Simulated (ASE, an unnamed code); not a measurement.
# Zinc-blende MnS, size series (64 atoms): cost and accuracy of settings, part 3 of 3

One fixed geometry of zinc-blende MnS, size series (64 atoms) is solved on a ladder of settings. A setting counts as converged where the r.m.s. difference of forces stays under 1 % of the r.m.s. force.

unnamed code; Kohn-Sham DFT, PBE, PAW (set soft_2), plane waves.

The cell: 32 Mn and 32 S. Without a Hubbard term or exact exchange, open shells on Mn are likely too delocalised. Sampling is at Γ alone, for a cell whose shortest periodic width is 11 Å.

So far. Step 7 (Cutoff 350 eV): Forces differ from the reference by 0.70 meV/Å r.m.s., 0.20 % of their size, well within a tolerance of 1 %; the energy by +4.9 meV/atom.

### 9. The reference in detail

The comparisons rest on this run, so its electronic structure is set out here.

Length of the force by element:

| element | coordination | atoms | mean length of the force (eV/Å) | spread | least | most |
| --- | --- | --- | --- | --- | --- | --- |
| Mn | all | 32 | 0.541 | 0.172 | 0.203 | 0.921 |
| S | all | 32 | 0.605 | 0.216 | 0.149 | 1.24 |

Intrinsic-atomic-orbital charges by element:

| element | coordination | atoms | mean charge (e) | spread | least | most |
| --- | --- | --- | --- | --- | --- | --- |
| Mn | all | 32 | 0.967 | 0.0131 | 0.936 | 1.000 |
| S | all | 32 | -0.967 | 0.0116 | -0.996 | -0.946 |

Magnetic moments by element:

| element | coordination | atoms | mean moment (μB) | spread | least | most |
| --- | --- | --- | --- | --- | --- | --- |
| Mn | all | 32 | 4.05 | 0.0443 | 3.94 | 4.14 |
| S | all | 32 | 0.104 | 0.0039 | 0.0948 | 0.111 |

States in the cell by windows of 1 eV, zero at the Fermi level; the larger projections on atomic orbitals stand beside the total:

| from (eV) | to (eV) | total up | total down | Mn d | S p | Mn s | S s |
| --- | --- | --- | --- | --- | --- | --- | --- |
| -14 | -13 | 24.7 | 13.0 | 1.2 | 0.1 | 5.0 | 31.2 |
| -13 | -12 | 7.2 | 19.0 | 1.0 | 0.0 | 1.2 | 23.8 |
| -12 | -7 | 0.0 | 0.0 | 0.0 | 0.0 | 0.0 | 0.0 |
| -7 | -6 | 0.2 | 0.0 | 0.0 | 0.1 | 0.0 | 0.0 |
| -6 | -5 | 34.8 | 5.5 | 8.2 | 26.3 | 5.2 | 0.3 |
| -5 | -4 | 58.8 | 32.2 | 31.6 | 53.8 | 4.4 | 0.4 |
| -4 | -3 | 39.9 | 54.4 | 46.0 | 46.4 | 0.4 | 0.1 |
| -3 | -2 | 61.2 | 3.9 | 53.6 | 8.7 | 0.9 | 0.9 |
| -2 | -1 | 27.8 | 0.0 | 16.5 | 9.3 | 0.4 | 0.6 |
| -1 | 0 | 30.4 | 3.1 | 15.4 | 16.5 | 0.0 | 0.1 |
| 0 | 1 | 3.3 | 50.9 | 47.1 | 2.6 | 0.7 | 0.2 |
| 1 | 2 | 0.7 | 64.6 | 57.9 | 2.6 | 1.1 | 1.0 |
| 2 | 3 | 5.7 | 40.0 | 30.9 | 7.3 | 1.9 | 0.7 |
| 3 | 4 | 7.4 | 6.5 | 1.9 | 1.9 | 4.8 | 1.1 |
| 4 | 5 | 26.8 | 8.9 | 1.2 | 3.5 | 10.5 | 1.5 |

The stored curve holds about 416 of the 672 electrons; the rest, give or take the few that broadening carries across the Fermi level, lie in deeper levels below its range.

The levels nearest the highest filled one (over half full), pooled over k-points and spins:

| level less the highest filled one (eV) | occupation |
| --- | --- |
| -0.570 | 1 |
| -0.556 | 1 |
| -0.553 | 1 |
| -0.537 | 1 |
| -0.512 | 1 |
| 0 | 0.636 |
| 0.017 | 0.47 |
| 0.0185 | 0.455 |
| 0.0273 | 0.37 |
| 0.0366 | 0.288 |
| 0.0399 | 0.262 |
| 0.0446 | 0.227 |

Spin density in the ac plane at fractional y = 0.002, with atoms of Mn within 0.2 Å of it.

Ten even steps from '_' (0.0 e/Å³) to '@' (6.5 e/Å³), each cell a mean:
```
**::________________________..==**::________________________..==
________________________________________________________________
________________________________________________________________
________________________________________________________________
______________..::..__________________________..::______________
____________..**@@==________________________..**@@--____________
____________..==**::________________________..==++::____________
________________________________________________________________
________________________________________________________________
________________________________________________________________
--..__________________________::::..__________________________::
@@--________________________::##@@--________________________::##
==..________________________..====..________________________..--
________________________________________________________________
________________________________________________________________
________________________________________________________________
______________....____________________________..::..____________
____________..**%%--________________________..++@@++..__________
____________..++**::__________________________--**--____________
________________..______________________________________________
________________________________________________________________
________________________________________________________________
::..__________________________..::..__________________________..
@@==________________________..**@@==________________________..++
```
Columns run along a (11.2 Å), rows up along c (11.2 Å). Atoms in or near the plane, at fractional coordinates: Mn at (0.00, 0.00), Mn at (0.25, 0.25), Mn at (0.00, 0.51), Mn at (0.25, 0.75), Mn at (0.50, 0.00), Mn at (0.76, 0.25), Mn at (0.50, 0.50), Mn at (0.75, 0.75).

Valence density in the ac plane at fractional y = 0.002, with atoms of Mn within 0.2 Å of it. It is the smooth field of the valence electrons, not physical close to the nuclei.

Ten steps, logarithmic in the rise over the least value, from '_' (0 e/Å³) to '@' (22 e/Å³), each cell a mean:
```
@@##==..__________________..++%%@@##--..__________________..++%%
==--......______________....::--==--....________________....::--
............____________..........____....____________..........
______..................________________..................______
________....--++**++::..__________________..--****==::..________
__________::++%%@@%%==..__________________::**@@@@##--..________
__________..++%%@@##--..__________________::++%%%%**--..________
__________..::--==--....________________....::--==::....________
________________............__________......____________..______
::......________________......::::........______________......::
##++::..________________....==**##++::..__________________..==##
@@##--..__________________::**@@@@##--..__________________::**@@
%%**::____________________::++%%%%**::..__________________::++##
--::..__________________....::----::..____________________....--
______________________........__________________________________
____________..............________________..............________
__________..--++**==::..__________________..--++**++::..________
__________::**@@@@##--..__________________..++%%@@%%++..________
__________::++%%@@##--..__________________..==##@@##==..________
________....::====--....__________________....--==--....________
________............______________________________..........____
..........________________..............________________........
**++::..__________________..--++**++::..__________________..--++
@@%%==..__________________::++@@@@%%==..__________________::++%%
```
Columns run along a (11.2 Å), rows up along c (11.2 Å). Atoms in or near the plane, at fractional coordinates: Mn at (0.00, 0.00), Mn at (0.25, 0.25), Mn at (0.00, 0.51), Mn at (0.25, 0.75), Mn at (0.50, 0.00), Mn at (0.76, 0.25), Mn at (0.50, 0.50), Mn at (0.75, 0.75).

Mean intrinsic-atomic-orbital charges: Mn +0.97, S -0.97 e. The cell holds a total moment of 154 μB; no search proves this magnetic order the lowest. Within 0.4 eV of the Fermi level the largest share is Mn d (85 % of the projected weight).

### 10. Structure statistics

These statistics describe the geometry on which the runs were made.

Density 3.29 g/cm³, 21.95 Å³ an atom.

Pair distribution functions g(r), in bins of 0.1 Å:

| r (Å) | total | Mn-Mn | Mn-S | S-S |
| --- | --- | --- | --- | --- |
| 2.15 | 0.00 | 0.00 | 0.00 | 0.00 |
| 2.25 | 0.21 | 0.00 | 0.42 | 0.00 |
| 2.35 | 4.42 | 0.00 | 8.84 | 0.00 |
| 2.45 | 5.85 | 0.00 | 11.70 | 0.00 |
| 2.55 | 1.36 | 0.00 | 2.72 | 0.00 |
| 2.65 | 0.08 | 0.00 | 0.15 | 0.00 |
| 2.75 | 0.00 | 0.00 | 0.00 | 0.00 |
| 2.85 | 0.00 | 0.00 | 0.00 | 0.00 |
| 2.95 | 0.00 | 0.00 | 0.00 | 0.00 |
| 3.05 | 0.00 | 0.00 | 0.00 | 0.00 |
| 3.15 | 0.00 | 0.00 | 0.00 | 0.00 |
| 3.25 | 0.00 | 0.00 | 0.00 | 0.00 |
| 3.35 | 0.00 | 0.00 | 0.00 | 0.00 |
| 3.45 | 0.00 | 0.00 | 0.00 | 0.00 |
| 3.55 | 0.00 | 0.00 | 0.00 | 0.00 |
| 3.65 | 0.00 | 0.00 | 0.00 | 0.00 |
| 3.75 | 0.08 | 0.15 | 0.00 | 0.15 |
| 3.85 | 2.34 | 4.67 | 0.00 | 4.68 |
| 3.95 | 7.86 | 16.10 | 0.00 | 15.40 |
| 4.05 | 2.85 | 5.36 | 0.00 | 6.03 |
| 4.15 | 0.26 | 0.51 | 0.00 | 0.51 |
| 4.25 | 0.00 | 0.00 | 0.00 | 0.00 |
| 4.35 | 0.00 | 0.00 | 0.00 | 0.00 |
| 4.45 | 0.08 | 0.00 | 0.17 | 0.00 |
| 4.55 | 2.21 | 0.00 | 4.41 | 0.00 |
| 4.65 | 5.63 | 0.00 | 11.30 | 0.00 |
| 4.75 | 1.73 | 0.00 | 3.46 | 0.00 |
| 4.85 | 0.07 | 0.00 | 0.14 | 0.00 |
| 4.95 | 0.00 | 0.00 | 0.00 | 0.00 |
| 5.05 | 0.00 | 0.00 | 0.00 | 0.00 |
| 5.15 | 0.00 | 0.00 | 0.00 | 0.00 |
| 5.25 | 0.00 | 0.00 | 0.00 | 0.00 |
| 5.35 | 0.00 | 0.00 | 0.00 | 0.00 |
| 5.45 | 0.26 | 0.44 | 0.00 | 0.58 |
| 5.55 | 1.43 | 2.97 | 0.00 | 2.76 |
| 5.65 | 1.42 | 2.88 | 0.00 | 2.81 |
| 5.75 | 0.23 | 0.40 | 0.00 | 0.53 |
| 5.85 | 0.00 | 0.00 | 0.00 | 0.00 |
| 5.95 | 0.37 | 0.00 | 0.73 | 0.00 |
| 6.05 | 2.38 | 0.00 | 4.76 | 0.00 |
| 6.15 | 2.50 | 0.00 | 5.00 | 0.00 |
| 6.25 | 0.38 | 0.00 | 0.76 | 0.00 |
| 6.35 | 0.00 | 0.00 | 0.00 | 0.00 |
| 6.45 | 0.00 | 0.00 | 0.00 | 0.00 |

Bonds by pair of elements; cutoffs follow the first minimum of g(r), held within bounds set by covalent radii, and pairs that aren't listed don't count as bonded:

| pair A-B | cutoff (Å) | bonds | mean length (Å) | spread (Å) | shortest (Å) | B about A | A about B |
| --- | --- | --- | --- | --- | --- | --- | --- |
| Mn-S | 2.98 | 128 | 2.43 | 0.066 | 2.29 | 4 | 4 |

How many atoms have how many bonded neighbours:

| element | mean | 4 |
| --- | --- | --- |
| Mn | 4 | 32 |
| S | 4 | 32 |

Bond angles, per cent of each kind in bins of 5°:

| angle (°) | Mn-S-Mn | S-Mn-S |
| --- | --- | --- |
| 100–105 | 3.1 | 2.6 |
| 105–110 | 57.3 | 57.8 |
| 110–115 | 39.6 | 39.1 |
| 115–120 | 0.0 | 0.5 |

Bond angles (no mean is given where the spread exceeds 20°):

| angle | count | mean (°) | spread (°) |
| --- | --- | --- | --- |
| Mn-S-Mn | 192 | 109 | 2.1 |
| S-Mn-S | 192 | 109 | 2.2 |

Rings of the network by King's shortest-path rule, up to 12 atoms, one path for each pair of neighbours; H, halogens, alkali and alkaline-earth atoms are left out, and the last column divides by all other atoms, bonded or not:

| ring size (atoms) | rings | per network atom |
| --- | --- | --- |
| 6 | 128 | 2 |

First main peaks of g(r), for some of the pairs, lie near 3.96 Å (Mn-Mn), 2.42 Å (Mn-S) and 3.96 Å (S-S). With the cutoffs above, all Mn atoms have 4 and all S atoms have 4 bonded neighbours. The Mn-S-Mn angle averages 109° with a spread of 2°. All rings counted have 6 atoms.

Local excerpt of 17 atoms (numbers count through the whole input) about S20, which bears the longest force; x, y, z are measured from there.

| atom | x | y | z | distance (Å) | bonds | intrinsic-atomic-orbital charge (e) | moment (μB) | Fx | Fy | Fz (eV/Å) |
| --- | --- | --- | --- | --- | --- | --- | --- | --- | --- | --- |
| S20 | 0.00 | 0.00 | 0.00 | 0.00 | 4 | -0.98 | 0.11 | -0.44 | 1.16 | 0.07 |
| Mn31 | 1.28 | -1.23 | 1.47 | 2.30 | 4 | 0.98 | 4.02 | 0.77 | -0.41 | 0.19 |
| Mn19 | -1.49 | -1.30 | -1.30 | 2.37 | 4 | 0.96 | 4.05 | -0.02 | 0.08 | -0.27 |
| Mn5 | 1.35 | 1.52 | -1.39 | 2.47 | 4 | 0.99 | 4.10 | 0.10 | -0.04 | 0.41 |
| Mn9 | -1.46 | 1.65 | 1.54 | 2.69 | 4 | 0.98 | 4.11 | 0.29 | -0.24 | -0.45 |
| S18 | -0.06 | -2.69 | -2.68 | 3.79 | 4 | -0.96 | 0.10 | 0.30 | 0.35 | -0.12 |
| S22 | 2.75 | -2.68 | 0.02 | 3.84 | 4 | -1.00 | 0.11 | 0.33 | 0.25 | 0.32 |
| S54 | -2.79 | -2.67 | 0.14 | 3.87 | 4 | -0.96 | 0.10 | -0.51 | 0.08 | -0.37 |
| S24 | 2.76 | 0.12 | -2.74 | 3.89 | 4 | -0.98 | 0.11 | 0.25 | 0.27 | -0.25 |
| S56 | -2.79 | 0.21 | -2.75 | 3.92 | 4 | -0.97 | 0.10 | 0.01 | -0.50 | -0.09 |
| S64 | -2.73 | 0.15 | 2.88 | 3.97 | 4 | -0.97 | 0.11 | -0.54 | -0.05 | -0.17 |
| S26 | 0.04 | -2.66 | 2.95 | 3.98 | 4 | -0.95 | 0.10 | -0.66 | 0.24 | -0.60 |
| S32 | 2.77 | 0.21 | 2.86 | 3.99 | 4 | -0.97 | 0.10 | -0.12 | -0.80 | 0.22 |
| S6 | 2.77 | 2.94 | 0.10 | 4.04 | 4 | -0.97 | 0.11 | -0.07 | -0.20 | -0.33 |
| S2 | 0.03 | 2.98 | -2.74 | 4.05 | 4 | -0.96 | 0.10 | -0.48 | -0.20 | 0.14 |
| S38 | -2.81 | 3.04 | 0.04 | 4.14 | 4 | -0.96 | 0.10 | -0.30 | -0.64 | 0.33 |
| S10 | -0.03 | 3.04 | 2.89 | 4.19 | 4 | -0.96 | 0.10 | 0.44 | -0.33 | -0.31 |

The column of bonds counts only the pairs Mn-S within 2.98 Å; other neighbours, such as metal atoms beside each other in a compound, aren't counted, and periodic images can show an atom twice.

### 11. Summary of results

```
free energy per atom        : -2400.9041 eV/atom
density                     : 3.29 g/cm³
pressure                    : 0.3697 GPa
r.m.s. force component      : 0.35 eV/Å
wall time of the 6 DFT runs : 5.2 min
```

What this shows: No finished run tests a higher cutoff or a denser k-mesh on its own, so convergence there is open, and in a cell without a clear gap sampling can be the largest error. Of the numerical variants, cutoff 350 eV (0.20 %) stays within 1 % of the reference; cutoff 300 eV (2.0 %) lies over 1 %. Among the changes of functional, dispersion, potentials or spin set against this reference, functional r2SCAN (500 eV) moves the forces most, by 65 meV/Å r.m.s. (19 %).

9 levels are partly filled by over 2 % (at Γ alone), and the list of levels jumps by 0.51 eV between -0.51 and +0.00 eV: the Fermi level sits among few, sparse states, as in an open d or f shell, at a band edge, among defect levels or in a metal whose levels bunch into shells on a coarse mesh. The cell holds a total moment of 154 μB; no search proves this magnetic order the lowest. With the cutoffs above, all Mn atoms have 4 and all S atoms have 4 bonded neighbours.

What to keep in mind: In the spin-polarised runs the search for a state of lower energy was switched off. The geometry starts from published positions, was displaced at random and isn't relaxed at this level: its force components are 0.35 eV/Å r.m.s. The run was spin polarised, started with 32 parallel moments, ending at 154.0 μB in the cell; that starting order needn't be the real material's, and it bears on forces, charges and levels.

Measured cost of this study's runs, whether or not they are used above (MnS, 64 atoms), on shared hosts:

| program | run | level | k-mesh | cutoff | hardware | wall time |
| --- | --- | --- | --- | --- | --- | --- |
| ASE | building the cell | – | – | – | 1 thread of Intel Xeon at 2.80GHz (Skylake/Cascade Lake) | 1.5 s |
| unnamed code | SCF and DOS | PBE, spin-polarised | 1×1×1 | 420 eV | 4 threads of Intel Xeon Platinum 8559C (Emerald Rapids) | 41 s |
| unnamed code | SCF and DOS | PBE+D3(BJ), spin-polarised | 1×1×1 | 420 eV | 4 threads of Intel Xeon Platinum 8559C (Emerald Rapids) | 39 s |
| unnamed code | SCF and DOS | r2SCAN, spin-polarised | 1×1×1 | 500 eV | 4 threads of Intel Xeon Platinum 8559C (Emerald Rapids) | 2.2 min |
| unnamed code | SCF and DOS | BLYP, spin-polarised | 1×1×1 | 420 eV | 4 threads of Intel Xeon Platinum 8559C (Emerald Rapids) | 38 s |
| unnamed code | SCF and DOS (altered settings) | PBE, spin-polarised | 1×1×1 | 300 eV | 4 threads of Intel Xeon Platinum 8559C (Emerald Rapids) | 29 s |
| unnamed code | SCF and DOS | PBE, spin-polarised | 1×1×1 | 350 eV | 4 threads of Intel Xeon Platinum 8559C (Emerald Rapids) | 33 s |

[Logs are printed without paths, hosts, clocks, repeated set-up lines and the standing remarks that a program may print on its own settings, such as how far it seeks lower states.]

[Hosts, paths, dates, database ids (printed as entryN), source tags and the programs' standing remarks are cut or masked in the printed files.]
